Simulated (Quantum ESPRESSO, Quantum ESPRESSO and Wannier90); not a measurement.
## Berry curvature and Hall response of Mn3SnN

How large a transverse current does the Berry curvature of Mn3SnN drive, and how does it follow the filling?

Method: PBE, plane waves, spinors with spin–orbit coupling; Wannier interpolation, in Quantum ESPRESSO and Wannier90.

### 1. Set-up

It takes space group Pm-3m (No. 221, cubic). The conventional cell has a = 3.879 Å, b = 3.879 Å, c = 3.879 Å, α = 90.00°, β = 90.00°, γ = 90.00°. Mn has 2 N at 1.94 Å nearest. Nearest to Sn lie 12 Mn at 2.74 Å. Nearest to N lie 6 Mn at 1.94 Å. Farther neighbours and most contacts between anions are not listed.

The cell is taken from the Materials Project. The cell comes from a database of computed structures and need not be a phase that has been made.

### 2. SCF on spinors

Without spin–orbit coupling the Hall response sought here is lost, so the run uses two-component states. It also sets the energy scale for the windows of the Wannier step. With the coupling on, the direction of the moments lowers the symmetry and decides which components may be finite.

Starting order: Gamma5g triangular.

File scf.in:

```
&control
  calculation = 'scf', prefix = 'w', outdir = './tmp', pseudo_dir = './pseudo'
/
&system
  ibrav = 0, nat = 5, ntyp = 5
  ecutwfc = 72
  occupations = 'smearing', smearing = 'fd', degauss = 0.003675
  nbnd = 107
  noncolin = .true., lspinorb = .true.
  starting_magnetization(1) = 0.300, angle1(1) = 135.0000, angle2(1) = 90.0000
  starting_magnetization(2) = 0.300, angle1(2) = 90.0000, angle2(2) = -45.0000
  starting_magnetization(3) = 0.300, angle1(3) = 45.0000, angle2(3) = 180.0000
/
&electrons
  conv_thr = 1e-09, mixing_beta = 0.4, mixing_mode = 'plain', electron_maxstep = 100
/
CELL_PARAMETERS angstrom
 3.87894100 0.00000000 0.00000000
 0.00000000 3.87894100 0.00000000
 0.00000000 0.00000000 3.87894100
ATOMIC_SPECIES
 Mn1 1.0 Mn.upf
 Mn2 1.0 Mn.upf
 Mn3 1.0 Mn.upf
 Sn 1.0 Sn.upf
 N 1.0 N.upf
ATOMIC_POSITIONS crystal
 Mn1 0.00000000 0.50000000 0.50000000
 Mn2 0.50000000 0.50000000 0.00000000
 Mn3 0.50000000 0.00000000 0.50000000
 Sn 0.00000000 0.00000000 0.00000000
 N 0.50000000 0.50000000 0.50000000
K_POINTS automatic
 5 5 5 0 0 0
```

The run is started by

```sh
OMP_NUM_THREADS=1 mpirun -n 8 pw.x -nk 8 -in scf.in > scf.out
```

The log of the run:

```text
[excerpt: banner, timings and solver notes left out]
Program PWSCF v.7.5 starts
     bravais-lattice index     =            0
     lattice parameter (alat)  =       7.3301  a.u.
     unit-cell volume          =     393.8548 (a.u.)^3
     number of atoms/cell      =            5
     number of atomic types    =            5
     number of electrons       =        64.00
     number of Kohn-Sham states=          107
     kinetic-energy cutoff     =      72.0000  Ry
     charge density cutoff     =     288.0000  Ry
     scf convergence threshold =      1.0E-09
     mixing beta               =       0.4000
     number of iterations used =            8  plain     mixing
     Exchange-correlation= PBE
                           (   1   4   3   4   0   0   0)
     Noncollinear calculation with spin-orbit
     celldm(1)=   7.330136  celldm(2)=   0.000000  celldm(3)=   0.000000
     celldm(4)=   0.000000  celldm(5)=   0.000000  celldm(6)=   0.000000
     crystal axes: (cart. coord. in units of alat)
               a(1) = (   1.000000   0.000000   0.000000 )
               a(2) = (   0.000000   1.000000   0.000000 )
               a(3) = (   0.000000   0.000000   1.000000 )
     reciprocal axes: (cart. coord. in units 2 pi/alat)
               b(1) = (  1.000000  0.000000  0.000000 )
[... cut ...]
     estimated scf accuracy    <       0.00000016 Ry
     total magnetization       =    -0.00    -0.00    -0.00 Bohr mag/cell
     absolute magnetization    =     7.30 Bohr mag/cell
     iteration #100     ecut=    72.00 Ry     beta= 0.40
     total energy              =    -831.71074450 Ry
     estimated scf accuracy    <       0.00000076 Ry
     total magnetization       =    -0.00    -0.00     0.00 Bohr mag/cell
     absolute magnetization    =     7.30 Bohr mag/cell
     End of self-consistent calculation
     convergence NOT achieved after 100 iterations: stopping
     XML data file, charge density
     Called by init_run:
     Called by electrons:
     Called by c_bands:
     Called by *egterg:
     Called by h_psi:
                                        0.00s GPU  (    3900 calls)
     General routines
     Parallel routines
=------------------------------------------------------------------------------=
   JOB DONE.
=------------------------------------------------------------------------------=
=------------------------------------------------------------------------------=
   JOB DONE.
=------------------------------------------------------------------------------=
```

The job ended after 45 min (8 MPI ranks of Arm Neoverse N1, shared host).

No converged result was reached; the numbers in the log don't describe the system.

### 3. Summary of results

| Property | Result |
| --- | --- |
| Hall conductivities | none obtained |

In words: The self-consistent run didn't converge, so no Wannier model was built.

[Logs and program files are shortened in this print: banners, set-up blocks, solver, clock and traceback lines can be left out without a mark of their own.]

[Logs are printed without paths, hosts, clocks, repeated set-up lines and the standing remarks that a program may print on its own settings, such as how far it seeks lower states.]

[Hosts, paths, dates, database ids (printed as entryN), source tags and the programs' standing remarks are cut or masked in the printed files.]

[Where a cell is said to come from a database of computed structures, the database is the Materials Project.]

[Lattice constants of own cells that a recipe calls measured were typed without a cited source.]
